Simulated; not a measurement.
## CsFe2As2: parallel and opposed starts

Does CsFe2As2 prefer parallel or opposed moments?

Program: an electronic-structure code. Level of theory: PBEsol; plane-wave spin-polarised DFT, collinear, default PAW files, self-consistent single point. Results are calculated unless marked as measured.

Most raw output is cut from this account.

In doubt: couplings from runs with rigid moments are approximate, which bears on exchange couplings and what follows from them.

## (1) Set-up

Symmetry: I4/mmm, No. 139, tetragonal system. The conventional cell has a = 3.672 Å, b = 3.672 Å, c = 16.013 Å, α = 90.00°, β = 90.00°, γ = 90.00°. Nearest to Cs lie 8 As at 3.60 Å and 4 Cs at 3.67 Å. Fe has 4 As at 2.38 Å and 4 Fe at 2.60 Å nearest. Nearest to As lie 4 Fe at 2.38 Å and 4 Cs at 3.60 Å. Farther neighbours are not listed.

Coordinates:

```cif
data_structure
_symmetry_space_group_name_H-M 'I4/mmm'
_symmetry_Int_Tables_number 139
_cell_length_a 3.6717
_cell_length_b 3.6717
_cell_length_c 16.0129
_cell_angle_alpha 90.000
_cell_angle_beta 90.000
_cell_angle_gamma 90.000
_cell_volume 215.87
loop_
_atom_site_label
_atom_site_type_symbol
_atom_site_symmetry_multiplicity
_atom_site_Wyckoff_symbol
_atom_site_fract_x
_atom_site_fract_y
_atom_site_fract_z
_atom_site_occupancy
Cs1 Cs 2 a 0.00000 0.00000 0.00000 1
Fe1 Fe 4 d 0.00000 0.50000 0.25000 1
As1 As 4 e 0.50000 0.50000 0.15563 1
```

## (2) Run 1 (ferro ++)

The first start has every moment pointing the same way.

Contents of input.yaml:

```yaml
crystal:
  lattice:
    - [-1.8358357573, 1.8358357573, 8.0064421533]
    - [1.8358357573, -1.8358357573, 8.0064421533]
    - [1.8358357573, 1.8358357573, -8.0064421533]
  atoms:
    - { symbol: Cs, position: [0.0, 0.0, 0.0] }
    - { symbol: Fe, position: [0.75, 0.25, 0.5], spin: 2.8 }
    - { symbol: Fe, position: [0.25, 0.75, 0.5], spin: 2.8 }
    - { symbol: As, position: [0.65563212, 0.65563212, 0.0] }
    - { symbol: As, position: [0.34436788, 0.34436788, 0.0] }
magnetization:
  spin_polarized: true
kpoints:
  mp_grid: { grid: [14, 14, 14] }
hamiltonian:
  xc: pbesol
scf:
  occupations: { method: fermi_dirac, width: 0.1 }
  lower_state_search: "off"
checkpoint:
  write: ground.run
  compress: false
  write_wavefunctions: false
  write_every: 100000
```

Started as:

```sh
dft run input.yaml --threads 4 --pin off --max-ram 8192MiB --backend cpu --events-out ev --progress --plain --runs-dir out
```

Run time: 71 s. Hardware: 4 threads of Arm Neoverse V2, shared host; peak memory 1.6 GiB.

Site moment by atom:

| atom | site moment (μB) |
| --- | --- |
| Cs1 | -0.01 |
| Fe2 | 1.13 |
| Fe3 | 1.13 |
| As4 | -0.08 |
| As5 | -0.08 |

The run ends ferromagnetic, with moments up to 1.13 μB.

## (3) Start 2: antiferro +−

Now an order with opposed moments, at the same cutoff and smearing.

input.yaml, as its differences from that of step 2:

```diff
@@ -8,3 +8,3 @@
     - { symbol: Fe, position: [0.75, 0.25, 0.5], spin: 2.8 }
-    - { symbol: Fe, position: [0.25, 0.75, 0.5], spin: 2.8 }
+    - { symbol: Fe, position: [0.25, 0.75, 0.5], spin: -2.8 }
     - { symbol: As, position: [0.65563212, 0.65563212, 0.0] }
```

The job ended after 2 min (4 threads; peak memory 1.7 GiB; 7.9 min of CPU time).

Site moment by atom:

| atom | site moment (μB) |
| --- | --- |
| Cs1 | 0.00 |
| Fe2 | 1.58 |
| Fe3 | -1.58 |
| As4 | 0.00 |
| As5 | 0.00 |

The run ends antiferromagnetic, with moments up to 1.58 μB, 14.7 meV an atom above the first run in free energy.

## (4) Start 3: antiferro q=(0,0,1/2) +−+−

Wavevectors q are in fractions of the reciprocal vectors of the first cell as typed.

This order needs a doubled cell of 10 atoms.

input.yaml, the sections that differ from step 3:

```yaml
crystal:
  lattice:
    - [-1.8358357573, 1.8358357573, 8.0064421533]
    - [1.8358357573, -1.8358357573, 8.0064421533]
    - [3.6716715146, 3.6716715146, -16.0128843066]
  atoms:
    - { symbol: Cs, position: [0.0, 0.0, 0.0] }
    - { symbol: Cs, position: [0.0, 0.0, 0.5] }
    - { symbol: Fe, position: [0.75, 0.25, 0.25], spin: 2.8 }
    - { symbol: Fe, position: [0.75, 0.25, 0.75], spin: -2.8 }
    - { symbol: Fe, position: [0.25, 0.75, 0.25], spin: 2.8 }
    - { symbol: Fe, position: [0.25, 0.75, 0.75], spin: -2.8 }
    - { symbol: As, position: [0.65563212, 0.65563212, 0.0] }
    - { symbol: As, position: [0.65563212, 0.65563212, 0.5] }
    - { symbol: As, position: [0.34436788, 0.34436788, 0.0] }
    - { symbol: As, position: [0.34436788, 0.34436788, 0.5] }
kpoints:
  mp_grid: { grid: [14, 14, 7] }
# magnetization, hamiltonian, scf, checkpoint: as in step 3
```

The job ended after 2.7 min (4 threads; peak memory 4.4 GiB; 11 min of CPU time).

Site moment by atom:

| atom | site moment (μB) |
| --- | --- |
| Cs1 | 0.00 |
| Cs2 | 0.00 |
| Fe3 | 1.32 |
| Fe4 | -1.32 |
| Fe5 | 1.32 |
| Fe6 | -1.32 |
| As7 | 0.00 |
| As8 | 0.00 |
| As9 | 0.00 |
| As10 | 0.00 |

The run ends antiferromagnetic, with moments up to 1.32 μB, 8.53 meV an atom above the first run in free energy.

## (5) Start 4: antiferro q=(0,1/2,0) +−+−

A self-consistent run from these starting moments shows which magnetic state they lead to.

The cell is doubled to 10 atoms to hold this order.

This run holds the same structure in another cell (b 8.417 → 16.834 Å, c 16.834 → 8.417 Å).

input.yaml, the sections that differ from step 4:

```yaml
crystal:
  lattice:
    - [-1.8358357573, 1.8358357573, 8.0064421533]
    - [3.6716715146, -3.6716715146, 16.0128843066]
    - [1.8358357573, 1.8358357573, -8.0064421533]
  atoms:
    - { symbol: Cs, position: [0.0, 0.0, 0.0] }
    - { symbol: Cs, position: [0.0, 0.5, 0.0] }
    - { symbol: Fe, position: [0.75, 0.125, 0.5], spin: 2.8 }
    - { symbol: Fe, position: [0.75, 0.625, 0.5], spin: -2.8 }
    - { symbol: Fe, position: [0.25, 0.375, 0.5], spin: 2.8 }
    - { symbol: Fe, position: [0.25, 0.875, 0.5], spin: -2.8 }
    - { symbol: As, position: [0.65563212, 0.32781606, 0.0] }
    - { symbol: As, position: [0.65563212, 0.82781606, 0.0] }
    - { symbol: As, position: [0.34436788, 0.17218394, 0.0] }
    - { symbol: As, position: [0.34436788, 0.67218394, 0.0] }
kpoints:
  mp_grid: { grid: [14, 7, 14] }
# magnetization, hamiltonian, scf, checkpoint: as in step 4
```

Elapsed: 3.3 min, on 4 threads; peak memory 6.2 GiB.

The run ends antiferromagnetic, with moments up to 1.58 μB, 3.86 meV an atom below the first run in free energy.

## (6) Energies of the orders

Lowest of the starts tried; no proof of the ground state. Ranking, by row:

| typed order | final state | order kept | energy over the lowest (meV an atom) | energy (meV a magnetic atom) | largest moment (μB) | net moment (μB a cell) | atoms |
| --- | --- | --- | --- | --- | --- | --- | --- |
| antiferro q=(0,1/2,0) +-+- | antiferromagnetic | yes | 0 | 0 | 1.579 | 0 | 10 |
| ferro ++ | ferromagnetic | yes | 3.857 | 9.643 | 1.135 | 1.996 | 5 |
| antiferro q=(0,0,1/2) +-+- | antiferromagnetic | yes | 12.39 | 30.97 | 1.318 | 0 | 10 |
| antiferro +- | antiferromagnetic | yes | 18.58 | 46.45 | 1.584 | 0.003 | 5 |

## (7) Check by the couplings

Couplings from a run on the lowest state (rigid moments), the nearest shells, then any above a tenth of the largest J:

| pair | distance (Å) | mean J (meV) | range within the shell (meV) |
| --- | --- | --- | --- |
| Fe–Fe | 2.60 | 0.815 | 21 |
| Fe–Fe | 3.67 | -0.608 | 1.5 |
| Fe–Fe | 5.19 | 0.210 | 0 |
| Fe–Fe | 5.81 | 0.667 | 1.1 |
| Fe–Fe | 7.34 | 0.365 | 0.29 |
| Fe–Fe | 7.79 | -0.0108 | 0.085 |
| Fe–Fe | 8.01 | -0.0138 | 0.025 |
| Fe–Fe | 8.21 | -0.283 | 0.29 |

With E = −Σ J e·e over ordered pairs, summed pair by pair out to 10.70 Å, the orders cost (meV a magnetic atom):

| typed order | self-consistent | from the couplings |
| --- | --- | --- |
| antiferro q=(0,1/2,0) +-+- | 0.0 | 0.0 |
| ferro ++ | 9.6 | 38.4 |
| antiferro q=(0,0,1/2) +-+- | 31.0 | 38.3 |
| antiferro +- | 46.4 | 56.6 |

## (8) Results

- lowest state found: antiferromagnetic (typed antiferro q=(0,1/2,0) +−+−)
- largest site moment in that state: 1.58 μB
- net moment a cell in that state: 0 μB
- next state: ferromagnetic, 9.64 meV a magnetic atom higher

Of the runs that finished, the antiferromagnetic state from the start «antiferro q=(0,1/2,0) +−+−» lies lowest, with moments up to 1.58 μB, 9.6 meV a magnetic atom below the next, a ferromagnetic state. The couplings rank the orders otherwise than the self-consistent runs; why was not tested. These are free energies at a smearing of 0.1 eV; extrapolated to zero width the step to the next state is 14.6 meV a magnetic atom.

What this leaves open: Only free energies at a smearing of 0.1 eV are compared; with states at the Fermi level the differences shift at zero width. Only 4 distinct collinear end states were compared; further patterns, canted and longer-period orders are not in the ranking. The cell is a computed entry of a database, at its computed volume; whether it is the phase that this substance takes at low temperature was not checked, so the results belong to this structure alone. The program's own search for lower states was off in the run that this rests on.

[Logs and program files are shortened in this print: banners, set-up blocks, solver, clock and traceback lines can be left out without a mark of their own.]

[Logs are printed without paths, hosts, clocks, repeated set-up lines and the standing remarks that a program may print on its own settings, such as how far it seeks lower states.]

[Hosts, paths, dates, database ids (printed as entryN), source tags and the programs' standing remarks are cut or masked in the printed files.]

[Where a cell is said to come from a database of computed structures, the database is the Materials Project.]
